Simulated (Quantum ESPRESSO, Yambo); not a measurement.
Two runs on KBr (Fm-3m).

It takes space group Fm-3m (No. 225, cubic). Conventional cell: a = 6.600 Å, b = 6.600 Å, c = 6.600 Å, α = 90.00°, β = 90.00°, γ = 90.00°. K has 6 Br at 3.30 Å nearest. Nearest to Br lie 6 K at 3.30 Å. Farther neighbours and most contacts between anions are not listed.

```
K Br
1.0
     0.00000    3.30000    3.30000
     3.30000    0.00000    3.30000
     3.30000    3.30000    0.00000
K Br
1 1
Direct
  0.00000 0.00000 0.00000
  0.50000 0.50000 0.50000
```

The cell and positions come from the Crystallography Open Database and are kept as given unless a step says otherwise.

The first (Yambo, G0W0 on PBE, norm-conserving files, 4×4×4 mesh, 57 bands, screening to 81.6 eV, Godby-Needs plasmon pole) moved the gap on the mesh from 4.44 eV to 6.68 eV.

What gap does the second give (Yambo, evGW on PBE, norm-conserving files, 4×4×4 mesh, 57 bands, screening to 81.6 eV, Godby-Needs plasmon pole, carried to self-consistency)?

7.70 eV, that is +1.02 eV from the first. Updating W too weakens the screening and widens the gap further.

The many-body steps are scalar-relativistic: spin-orbit coupling is not in them.

Wall times in the study that this comes from, which may hold more runs than are used here (PBE, KBr, 2 atoms, cutoff 66 Ry), all on 4 MPI ranks of Arm Neoverse V2, shared host:

| program | run | k-mesh | bands | runs | wall time |
| --- | --- | --- | --- | --- | --- |
| Quantum ESPRESSO's pw.x | SCF | 6×6×6 | – | 1 | 5.1 s |
| Quantum ESPRESSO's pw.x | states at fixed density | 4×4×4 | 57 | 1 | 4 s |

Each time is that of one step. Some steps read the files of earlier runs, which need not all be listed here.

[Paths, hosts, dates, memory and timing lines, banners, echoed tables and standing remarks are left out of the program output.]

[Logs are printed without paths, hosts, clocks, repeated set-up lines and the standing remarks that a program may print on its own settings, such as how far it seeks lower states.]

[Runs of the session that timed out or met a known fault of the program may be left out.]

[Hosts, paths, dates, database ids (printed as entryN), source tags and the programs' standing remarks are cut or masked in the printed files.]

[This study's Quantum ESPRESSO runs used version 7.5.]
